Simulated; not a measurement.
# The complex Ba_Ca-F_O in CaO (Fm-3m) at charge 0, part 2 of 2

Wanted: the geometry of Ba_Ca-F_O at charge 0 in CaO (Fm-3m), and the states that it brings. We take a cell of 54 host atoms with 1 Ca and 1 O taken out and 1 Ba and 1 F put in.

Plane-wave PAW DFT, r2SCAN; relaxation and single points of a defect supercell.

So far: Starting point; Geometry, r2SCAN.

### Step 3. Single point

Level of this step: plane-wave PAW DFT, r2SCAN; single point of a neutral defect supercell on the structure relaxed with r2SCAN; PAW set soft_1.

The relaxed structure is kept and the sampling changed to a 2×2×2 shifted mesh. This run also reports how far each state near the gap is spread, and the spin density at the nuclei.

The sampling is now a 2×2×2 shifted mesh.

q0_M1.point/input.yaml

```yaml
crystal:
  checkpoint: "../q0_M1.relax.run"
  host: checkpoint
basis:
  ecutwfc: 500
  xc_grid: 2
hamiltonian:
  xc: r2scan
  pseudopotentials: { kind: paw, paw: { folder: soft_1 } }
kpoints:
  mp_grid: { grid: [2, 2, 2], shift: [0.5, 0.5, 0.5] }
magnetization:
  spin_polarized: true
  initial_magnetization: 1
  spin_locking: { lock_magnetization: hard }
scf:
  occupations: { method: fermi_dirac, width: 0.01 }
  max_iter: 80
output:
  forces: true
  eigenvalues: true
  charged_corrections:
    epsilon: 3.85
    static_epsilon: 16.67
    defect_position: [0.583333, 0.583333, 0.416667]
  eigenstates: { localisation: true }
  populations: true
  efg: {}
  band_densities: [{ bands: [v1, v1] }, { bands: [c1, c1] }]
  write_density: true
  write_potential: true
  volumetric_format: npy
checkpoint:
  read: "../q0_M1.relax.run"
  write: "../q0_M1.point.run"
  compress: false
  write_wavefunctions: false
  write_every: 100000
```

Launch:

```sh
$ dft run input.yaml --threads 4 --pin off --max-ram 15073MiB --backend cpu --events-out ev --progress --plain --runs-dir out
```

Numbers of over 12 decimals in the logs are rounded to 6 here.

Log:

```text
[...]
crystal.checkpoint: the structure is that of <dir>, a `relax` run, at its step 5: its result, under r2scan at a charge of 0 e; 54 atoms read, 0 with a starting moment; crystal.structure_sha256 for this input is
Ba: output.efg is read without spin–orbit coupling, which moves field gradients at and beside such atoms by some per cent and up to a factor of two; PAW files take it under magnetization.noncollinear and magnetization.spin_orbit
[...]
Crystal: 54 atoms, lattice volume = 744.345 Å³
Basis set: ecut = 500 eV, 18883 PW (Γ), exchange–correlation on 150×150×150 points (8 copies of the dense FFT grid, shifted against one another)
Bands: 271, of which v1, the nominal top of the filled ones, is band 217 counted from 1 (216 counted from 0)
Symmetry: 1 space group operations
[...]
k-points: 4 of 8 (time reversal used)
[...]
Stability of the state it starts from, as read at its close in the collinear treatment: not read, because the mixer in use, unlike msr1, does not test its closes by its own steps (another_mixer); its run was given moments
Starting moments: Σ|m| = 1 μB on 54 of 54 sites; this step starts from the density that it was given
[...]
SCF iter  10: F=-69021.091413 eV  HF=-69021.091413 eV  |F-HF|=3.68e-9  |Δ(HF+E_count)|=   1.38e-9  Δρ=1.38e-6 (↑1.37e-6 ↓1.38e-6)  dr2=3.23e-8  dr2_τ=8.00e-10  dr2_m=2.76e-10  M=1.000 μB ∫|m|=1.107 μB  ethr=2.31e-11  ⟨swp⟩=19.0  Hψ=16633  notcnv=0
SCF 1 converged in 10 iterations: F = -69021.091413 eV  dr2 = 3.23e-8
[...]
this state was not tested for a lower state beside it, because the mixer in use, unlike msr1, does not test its closes by its own steps (another_mixer; see scf.mixing.algorithm and scf.lower_state_search)
SCF converged after 10 iterations
Magnetization: 1.0000 μB (217.0000 up, 216.0000 down)
Absolute magnetization: 1.1098 μB (∫|ρ↑−ρ↓|, with the PAW one-centre terms)
[...]
Per-site moments (μB) at R_I (Å): [(0.010379, 0.939527), (-0.000734243, 0.976302), (0.011066, 0.983037), [... 51 left out ...]
Free energy (F): -69021.091413 eV
[...]
Internal energy: -69021.091354 eV  (E = F + TS)
E sigma→0 (E₀):  -69021.091384 eV
Entropy (-TS):   -0.000059 eV (-0.001 meV/atom)
Fermi energy:    12.049958 (↑ 12.153265, ↓ 9.829537) eV
[...]
--- Forces (eV/Å), atoms counted from 1 ---
  atom   1  Ca    -0.00445725    -0.00414927     0.01608376
  atom   2  O     -0.02273721    -0.02367074     0.00928225
  [... 25 atoms left out ...]
  atom  28  F     -0.05422515    -0.04953883     0.10521539
  [... 3 atoms left out ...]
  atom  32  O     -0.09147825     0.11687266    -0.06800031
  atom  33  Ca     0.10754489    -0.09221398    -0.08933892
  atom  34  O     -0.11474949     0.07644043     0.06088945
  atom  35  Ca     0.01892197    -0.02621561    -0.02404916
  [... 8 atoms left out ...]
  atom  44  O      0.11468202    -0.09291903    -0.06573147
  atom  45  Ca    -0.09400023     0.10194812    -0.08966633
  atom  46  O      0.07498147    -0.11111134     0.06075027
  atom  47  Ca    -0.02212704     0.01531437    -0.01851808
  [... 3 atoms left out ...]
  atom  51  Ba    -0.00832790    -0.00948069     0.01726664
  [... 3 atoms left out ...]
  max |Σ_I F_I| component: 3.63e-2 eV/Å
--- PAW observables at the nuclei: V_zz in 10²¹ V/m², potentials from the cell's mean, atoms counted from 1 ---
  [... 54 lines on atoms farther from the defect left out ...]
  atom  28  F  V_zz =    -2.152999   η = 0.0166   by run symmetry: allowed
            electrostatic potential = -739.172300 V   contact ρ = 3126.633682 e/Å³   contact ρ_s (e/Å³): all electrons +0.002124, valence +0.002753
  [... 6 lines on atoms farther from the defect left out ...]
  atom  32  O  V_zz =    -2.652951   η = 0.0774   by run symmetry: allowed
[...]
atom  33  Ca V_zz =    +3.219489   η = 0.0872   by run symmetry: allowed
[...]
atom  34  O  V_zz =    -2.667133   η = 0.0802   by run symmetry: allowed
[...]
atom  35  Ca V_zz =    +3.156103   η = 0.0746   by run symmetry: allowed
[...]
atom  44  O  V_zz =    -2.654871   η = 0.0784   by run symmetry: allowed
[...]
atom  45  Ca V_zz =    +3.239988   η = 0.0814   by run symmetry: allowed
[...]
atom  46  O  V_zz =    -2.670149   η = 0.0833   by run symmetry: allowed
[...]
atom  47  Ca V_zz =    +3.159830   η = 0.0765   by run symmetry: allowed
[...]
atom  51  Ba V_zz =   +12.706916   η = 0.1082   by run symmetry: allowed
[...]
--- Band table (eV; the first three rows and the last of 8) ---
[...]
[... further k-points left out ...]
--- Löwdin populations: 54 sites ---
  site symbol       q [e]    m [muB]
     0     Ca      8.3287     0.0008
     1      O      7.3667    -0.0014
  [... 25 atoms left out ...]
    27      F      7.7688    -0.0002
  [... 3 atoms left out ...]
    31      O      7.3734    -0.0024
    32     Ca      8.3287     0.0030
    33      O      7.3733    -0.0024
    34     Ca      8.3270     0.0024
  [... 8 atoms left out ...]
    43      O      7.3734    -0.0024
    44     Ca      8.3287     0.0030
    45      O      7.3733    -0.0024
    46     Ca      8.3270     0.0024
  [... 3 atoms left out ...]
    50     Ba      8.1570     0.0012
  [... 3 atoms left out ...]
  spilling = 0.020371 (of n_electrons = 433.000000)
--- Band densities, each state counted as filled ---
  window                                       electrons  max residual (eV)  cut levels
  bands: [v1, v1]                    1.000000 + 1.000000             2.4e-4           0
  bands: [c1, c1]                    1.000000 + 1.000000             2.6e-4           0
```

Run time: 4.1 min. Hardware: 4 threads of Arm Neoverse V2, shared host; peak memory 5.4 GiB; 15 min of CPU time.

Under r2SCAN at a 2×2×2 shifted mesh the largest force component on this structure is 0.12 eV/Å, so it isn't at rest in these settings.

From eigenstates.tsv, first k-point; energies on the run's zero. The participation number counts the atoms that a state is spread over, of 54; bands count from 0.

```csv
spin,band,energy (eV),occupation,participation,largest share on,share
down,210,7.319,1.00,24.4,O48,0.07
down,211,7.435,1.00,24.6,O54,0.07
down,212,7.532,1.00,23.0,O20,0.07
down,213,7.555,1.00,23.7,O32,0.07
down,214,7.614,1.00,12.5,O46,0.13
down,215,7.653,1.00,10.6,O34,0.14
down,216,12.186,0.00,37.5,Ba51,0.08
down,217,12.273,0.00,36.5,Ba51,0.09
down,218,12.306,0.00,40.0,Ba51,0.08
down,219,12.748,0.00,42.2,Ba51,0.04
down,220,12.758,0.00,42.9,Ba51,0.05
up,211,7.433,1.00,24.6,O54,0.07
up,212,7.532,1.00,22.9,O20,0.07
up,213,7.554,1.00,22.9,O32,0.08
up,214,7.613,1.00,13.3,O34,0.13
up,215,7.653,1.00,10.7,O34,0.14
up,216,12.089,1.00,33.8,Ba51,0.10
up,217,12.218,0.00,34.6,Ba51,0.10
up,218,12.254,0.00,38.7,Ba51,0.08
up,219,12.696,0.00,42.7,Ba51,0.05
up,220,12.706,0.00,41.9,Ba51,0.04
up,221,12.747,0.00,42.1,Ba51,0.04
```

Löwdin populations of the atoms near the centre, and their excess over far atoms of the same element, which can also hold differences between inequivalent host sites (the log counts sites from 0):

```csv
atom,distance from the centre (Å),electrons,excess
Ba51,1.20,8.157,-
F28,1.43,7.769,-
Ca33,2.77,8.329,-0.006
Ca35,2.78,8.327,-0.007
Ca45,2.78,8.329,-0.006
Ca47,2.79,8.327,-0.007
O34,2.81,7.373,0.007
O46,2.82,7.373,0.007
```

The atoms' spheres hold 0.32 of the 1 μB, none over 0.03 μB.

Isotropic hyperfine couplings from the contact spin densities (Fermi contact term with core polarisation, no dipolar part), the largest:

```csv
atom,isotope,distance from the centre (Å),contact spin density (e/Å³),A (MHz)
Ba51,137Ba,1.20,-0.661,-49.0
Ca15,43Ca,4.33,-0.0337,1.5
Ca39,43Ca,4.33,-0.0337,1.5
Ca37,43Ca,4.34,-0.0332,1.5
Ca13,43Ca,4.35,-0.0332,1.5
O50,17O,3.73,-0.0158,1.4
F28,19F,1.43,0.00212,1.3
Ca1,43Ca,6.00,-0.0286,1.3
Ca53,43Ca,3.62,-0.0285,1.3
Ca49,43Ca,3.62,-0.0280,1.3
```

Spin density in the ac plane at fractional y = 0.583, through the centre.

Values in units of 1e-2 e/Å³, 13 rows by 16 columns, each cell a mean:
```
0.2 0.1 0.2 0.2 0.2 0.1 0.1 0.1 0.1 0.2 0.2 0.1 0.1 0.1 0.1 0.1
0.1 0.0 0.1 0.1 0.2 0.1 0.0 0.0 0.1 0.2 0.2 0.1 0.0 0.0 0.1 0.1
0.1 0.0 0.0 0.0 0.1 0.2 0.0 0.0 0.0 0.1 0.2 0.1 0.0 0.0 0.0 0.1
0.3 0.1 0.0 0.0 0.1 0.4 0.2 0.1 0.1 0.1 0.2 0.2 0.1 0.0 0.0 0.1
0.2 0.1 0.1 0.1 0.1 0.2 0.2 0.3 0.3 0.3 0.3 0.2 0.2 0.1 0.1 0.1
0.1 0.0 0.0 0.1 0.1 0.1 0.0 0.1 0.4 0.6 0.4 0.1 0.0 0.1 0.1 0.1
0.1 0.0 0.0 0.0 0.1 0.1 0.0 0.1 0.2 0.7 0.8 0.2 0.1 0.0 0.1 0.2
0.3 0.0 0.0 0.0 0.1 0.3 0.1 0.1 0.2 0.1 0.4 0.2 0.0 0.1 0.0 0.1
0.3 0.2 0.2 0.1 0.1 0.3 0.3 0.5 0.7 1.1 0.9 0.2 0.3 0.4 0.2 0.2
0.2 0.0 0.2 0.2 0.2 0.2 0.1 0.3 0.7 1.1 1.2 0.3 0.2 0.5 0.4 0.3
0.2 0.0 0.0 0.1 0.1 0.1 0.0 0.0 0.2 0.5 0.6 0.3 0.1 0.2 0.3 0.3
0.2 0.0 0.0 0.0 0.1 0.1 0.0 0.0 0.0 0.1 0.3 0.2 0.0 0.0 0.0 0.2
0.4 0.1 0.1 0.1 0.1 0.3 0.3 0.1 0.1 0.1 0.2 0.3 0.1 0.1 0.1 0.2
```
Columns run along a (10.2 Å), rows up along c (10.2 Å).

Valence density in the ac plane at fractional y = 0.583, through the centre. It is the smooth field of the valence electrons, not physical close to the nuclei.

Ten even steps from '_' (0.0 e/Å³) to '@' (1.8 e/Å³), each cell a mean:
```
::====..__________..--==--..__________..====::____________
__......______________....______________......____________
____......____________........____________..::..__________
__..::====::__________..--==--..__________::====::..______
____::==**==::________..--****--..________..==**++::______
--::..::====::..::----....--==--....::--::..::--==::....::
%%**::..........::++##==............--##%%==............==
%%@@++..__________--****::__________..++@@##::__________::
::====..____________..::..____________..--==::____________
__......__________________________________....____________
____..::..______________..________________......__________
__..::====::__________..::::..____________..::--::..______
____::==**==::__________..::::..__..::::....::----::______
--::..::====::....::..____........::==++==::..::::......::
%%##--..........::++**--..________::++####++::....____..==
##@@++..________..==##**::________..==**####==::________::
::====..__________..--==::__________..--++**==::__________
__......______________....____________..::::::..__________
__....::..____________..::....____________......__________
__..::====::__________..--==--..__________..::::..________
____::++**==..________..--++++--..________..::----..______
--....::==--::....--::....::==--....::--::....::--::....::
%%**--..........::**%%++............--####--............==
%%@@**..________..==@@%%--..________::**@@##::__________::
```
Columns run along a (10.2 Å), rows up along c (10.2 Å).

Electrostatic potential energy in the ac plane at fractional y = 0.583, through the centre. With pseudopotentials it is smooth inside the atoms' cores, unlike the true potential.

Ten even steps from '_' (-16 eV) to '@' (12 eV), each cell a mean:
```
++----**%%@@@@@@%%##==--==##%%@@@@@@%%**----++##@@@@@@@@%%
%%######%%@@@@@@@@@@%%####%%@@@@@@@@@@%%%%####%%@@@@@@@@@@
@@@@@@@@@@@@@@@@@@@@@@@@@@@@@@@@@@@@@@@@@@@@@@@@@@@@@@@@@@
@@@@@@%%%%@@@@@@@@@@@@@@@@%%@@@@@@@@@@@@@@@@%%%%@@@@@@@@@@
%%@@@@%%**%%@@%%####%%@@@@####@@@@%%##%%%%@@%%**##@@@@%%##
==**%%@@%%%%@@%%**==++##@@@@%%@@@@%%++==++##@@@@@@@@@@##++
__..++%%@@@@@@%%**::__--##@@@@@@@@%%==..__==##@@@@@@@@##--
____::**%%@@@@@@##==....++##@@@@@@%%**::__..++%%@@@@@@%%++
++--==**%%@@@@@@@@##**++**##%%@@@@@@%%**==--++##@@@@@@@@%%
%%%%##%%%%@@@@@@@@@@%%%%##%%%%@@@@@@@@%%%%##%%%%@@@@@@@@@@
@@@@@@@@@@@@@@@@@@@@@@@@@@@@@@@@@@@@@@@@@@@@@@@@@@@@@@@@@@
@@@@@@%%%%@@@@@@@@@@@@@@@@%%@@@@%%%%%%%%@@@@@@@@@@@@@@@@@@
%%@@@@%%**%%@@@@%%%%%%@@@@@@@@@@%%******##@@@@@@@@@@@@%%##
==**%%@@@@@@@@%%**++**##%%@@@@%%##++::..::++%%@@@@@@%%##++
__..++%%@@@@@@%%**::..==##%%@@@@%%++________++%%@@@@@@##--
..__::**%%@@@@@@##--__..++##%%@@%%##--______..**%%@@@@%%++
++--==**%%@@@@@@%%**==--++##%%@@@@%%**--____..++%%@@@@@@%%
%%%%##%%%%@@@@@@@@%%%%####%%@@@@@@@@%%##**++++##%%@@@@@@@@
@@@@@@@@@@@@@@@@@@@@@@@@@@@@@@@@@@@@@@@@@@%%%%%%@@@@@@@@@@
@@@@@@%%%%@@@@@@@@@@@@@@@@%%@@@@@@@@@@@@@@@@@@@@@@@@@@@@@@
%%@@@@%%**%%@@@@%%##%%@@@@####@@@@%%%%%%%%@@@@@@@@@@@@%%##
==**%%@@%%@@@@%%**==++##@@@@@@@@@@##++==++%%@@@@@@@@@@##++
__..++%%@@@@@@%%++..__::**%%@@@@@@##==....==##@@@@@@@@##--
____::**%%@@@@@@##--____--##@@@@@@%%**..__..++%%@@@@@@%%++
```
Columns run along a (10.2 Å; values clipped at the 3rd and 97th percentile), rows up along c (10.2 Å).

From the caveats of place-levels on the r2SCAN run of this state at a 2×2×2 shifted mesh, each cut to its opening words:

- charge 0 (1 μB): its alignment with the host at atomic sites is doubtful: the cell is too small to show whether the defect's potential has decayed: take a larger one
- charge 0 (1 μB): the far atoms show a dipole or second moment of the defect's charge, for which the correction takes or leaves out 1.267 eV: further moments aren't read, and [...]
- charge 0 (1 μB): its moments are held at its close (magnetization.spin_locking), by a field of 0.039 eV a Bohr magneton, and its energy and levels are of the state that this [...]
- charge 0 (1 μB): flagged: stability check not made

### Step 4. Results

| Property | Result |
| --- | --- |
| charge | 0 |
| total moment | 1.00 μB, locked in the input |
| energy gained in the first finished relaxation of this state as set up | 2.15 eV, from the randomly displaced start |
| largest displacement from the ideal sites | 0.23 Å |
| atoms nearest to the centre | Ba 1.20, F 1.43, Ca 2.77, Ca 2.78, Ca 2.78, Ca 2.79, O 2.81, O 2.82, O 2.82, O 2.83 Å |
| states at the filling edge | highest filled above lowest empty |

At charge 0 the cell relaxes by 2.15 eV from its start (a figure that depends in part on that start) in its first finished relaxation; after the last one (r2SCAN) atoms stand up to 0.23 Å from the ideal sites. place-levels (r2SCAN) holds charge 0 at 1 μB, and puts (+1/0) at 4.20 eV and (0/−1) at 4.27 eV (with band filling) above the valence top, with a gap of 4.20 eV. The energy fell by 2.147 eV from the randomly displaced start; against the sites as typed, F28 ends farthest off, by 0.23 Å, once the mean shift is taken out. Under r2SCAN at a 2×2×2 shifted mesh, the highest filled level lies above the lowest empty one, over k-points or spin channels, under a smearing of 0.01 eV. Under r2SCAN the spin or a carrier reads as spread out; as far as it is, those hyperfine couplings shrink as the cell grows and aren't those of a centre alone. Keep in mind: r2SCAN makes the gap too small and tends to spread out bound carriers; spin–orbit coupling, which can matter with heavy atoms, is left out; force components of up to 0.12 eV/Å remain in a run at the final settings.

[Logs are printed without paths, hosts, clocks, repeated set-up lines and the standing remarks that a program may print on its own settings, such as how far it seeks lower states.]

[Hosts, paths, dates, database ids (printed as entryN), source tags and the programs' standing remarks are cut or masked in the printed files.]

[A defect's name tells the site on which it was built; relaxed atoms can leave that site.]

[For some hosts the program warned that the k-mesh of the response run may be too coarse for force constants and the static dielectric constant; such warnings are not shown here.]
